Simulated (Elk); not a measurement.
**NaVS2: cost and accuracy of the k mesh**

Wanted: the cheapest choice of the k mesh that holds the magnetic results of NaVS2.

Program: Elk 11.2.3 (patched build). Level of theory: PBE; all-electron APW+lo, Dirac cores, scalar-relativistic bands. Results are calculated unless marked as measured.

Most raw output is cut from this account.

## Step 1: The structure

It takes space group R3m (No. 160, trigonal). Conventional cell: a = 3.346 Å, b = 3.346 Å, c = 21.020 Å, α = 90.00°, β = 90.00°, γ = 120.00°. Nearest to Na lie 6 S at 2.80 to 3.07 Å. Nearest to V lie 6 S at 2.27 to 2.39 Å. Nearest to S lie 3 V at 2.27 Å and 3 Na at 3.07 Å. Nearest to S lie 3 V at 2.39 Å and 3 Na at 2.80 Å. Farther neighbours and most contacts between anions are not listed.

## Step 2: Rung 1 (mesh 2×2×2), start ferro +

The ladder starts at a coarse mesh; cost grows with the number of points.

Moments are seeded by fields in the spheres (the last three columns under atoms), set against the wanted direction and reduced each loop.

Input file elk.in:

```
tasks
  0

xctype
  20

rgkmax
  7.0

nempty
  14

swidth
  0.002

reducebf
  0.6

epsengy
  1e-05

maxscl
  100

lmaxi
  2

spinpol
  .true.

sppath
  './'

avec
  3.16151180650 1.82529969261 13.24068104661
  -3.16151180650 1.82529969261 13.24068104661
  0.00000000000 -3.65059938504 13.24068104661

atoms
  3
  'Na.in'
  1
  0.8300000000 0.8300000000 0.8300000000   0.000000 0.000000 0.000000
  'V.in'
  1
  0.0000000000 0.0000000000 0.0000000000   0.000000 0.000000 -0.150000
  'S.in'
  2
  0.6100000000 0.6100000000 0.6100000000   0.000000 0.000000 0.000000
  0.4000000000 0.4000000000 0.4000000000   0.000000 0.000000 0.000000

ngridk
  2 2 2
```

Launch:

```
OMP_NUM_THREADS=2 elk
```

Elapsed: 37 s, on 2 threads of Arm Neoverse V2, shared host; peak memory 0.18 GiB; 65 s of CPU time.

Spin moment in the muffin-tin sphere by atom:

| atom | spin moment in the muffin-tin sphere (μB) |
| --- | --- |
| Na1 | 0.002 |
| V2 | 0.491 |
| S3 | 0.001 |
| S4 | -0.020 |

Numbers from this step:

- magnetization: 0.5599 μB
- final state: ferromagnetic

After 23 cycles the largest moment stands at 0.491 μB.

## Step 3: Rung 2 (mesh 4×4×4), start ferro +

Edit elk.in of step 2 so:

```diff
@@ -52,2 +52,2 @@
 ngridk
-  2 2 2
+  4 4 4
```

Launch:

```
OMP_NUM_THREADS=2 elk
```

The job ended after 3.9 min (2 threads; peak memory 0.19 GiB; 7.6 min of CPU time).

Spin moment in the muffin-tin sphere by atom:

| atom | spin moment in the muffin-tin sphere (μB) |
| --- | --- |
| Na1 | 0.001 |
| V2 | 0.180 |
| S3 | -0.001 |
| S4 | -0.003 |

This step gave:

| Quantity | Value |
| --- | --- |
| magnetization | 0.2120 μB |
| final state | ferromagnetic |

The largest moment moves by -0.31 μB from rung 1, at 6.9 times its CPU time.

## Step 4: Rung 3 (mesh 4×4×4), start ferro +

elk.in is that of step 3.

Launch:

```
OMP_NUM_THREADS=2 elk
```

Run time: 3.9 min. Hardware: 2 threads; peak memory 0.2 GiB.

This step gave:

```
magnetization  : 0.2120 μB
final state    : ferromagnetic
largest moment : 0.1804 μB
```

The largest moment is that of rung 2, at 1.0 times its CPU time.

## Step 5: Rung 4 (mesh 6×6×6), start ferro +

Edit elk.in of step 4 so:

```diff
@@ -52,2 +52,2 @@
 ngridk
-  4 4 4
+  6 6 6
```

Launch:

```
OMP_NUM_THREADS=2 elk
```

Elapsed: 6.5 min, on 2 threads; peak memory 0.25 GiB; 13 min of CPU time.

This step gave:

```
magnetization  : 1.533 μB
final state    : ferromagnetic
largest moment : 1.271 μB
```

The largest moment moves by +1.09 μB from rung 3, at 1.7 times its CPU time.

## Step 6: Rung 5 (mesh 10×10×10), start ferro +

Edit elk.in of step 5 so:

```diff
@@ -52,2 +52,2 @@
 ngridk
-  6 6 6
+  10 10 10
```

Launch:

```
OMP_NUM_THREADS=2 elk
```

The job ended after 40 min (2 threads; peak memory 0.36 GiB; 79 min of CPU time).

Numbers from this step:

```
magnetization  : 1.113 μB
final state    : ferromagnetic
largest moment : 0.9262 μB
```

The largest moment moves by -0.34 μB from rung 4, at 6.2 times its CPU time.

## Step 7: The rungs together

Ladder, by row:

| rung | mesh | state from the first start | moment, first (μB) | CPU time (s) |
| --- | --- | --- | --- | --- |
| 1 | 2x2x2 | ferromagnetic | 0.4914 | 65.33 |
| 2 | 4x4x4 | ferromagnetic | 0.1804 | 453.8 |
| 3 | 4x4x4 | ferromagnetic | 0.1804 | 454.8 |
| 4 | 6x6x6 | ferromagnetic | 1.271 | 764.9 |
| 5 | 10x10x10 | ferromagnetic | 0.9262 | 4725 |

## Step 8: Outcome

```
range of the moment in the table, first start : 0.180 to 1.27 μB
range of CPU time                             : 65 s to 79 min
```

**Reading.** Only the last rung can serve as the reference, and the rung before it is still 0.34 μB away, so convergence is not shown. Rungs 2 and 3 have the same input, so their agreement tests nothing. Only the parallel start was run, so no other order was compared. With a GGA and lmaxo under 10 this build's totals carry angular errors that reach some ten meV an atom in oxides, so smaller differences are in doubt.

[Logs and program files are shortened in this print: banners, set-up blocks, solver, clock and traceback lines can be left out without a mark of their own.]

[Logs are printed without paths, hosts, clocks, repeated set-up lines and the standing remarks that a program may print on its own settings, such as how far it seeks lower states.]

[Hosts, paths, dates, database ids (printed as entryN), source tags and the programs' standing remarks are cut or masked in the printed files.]

[Where a cell is said to come from a database of computed structures, the database is the Materials Project.]
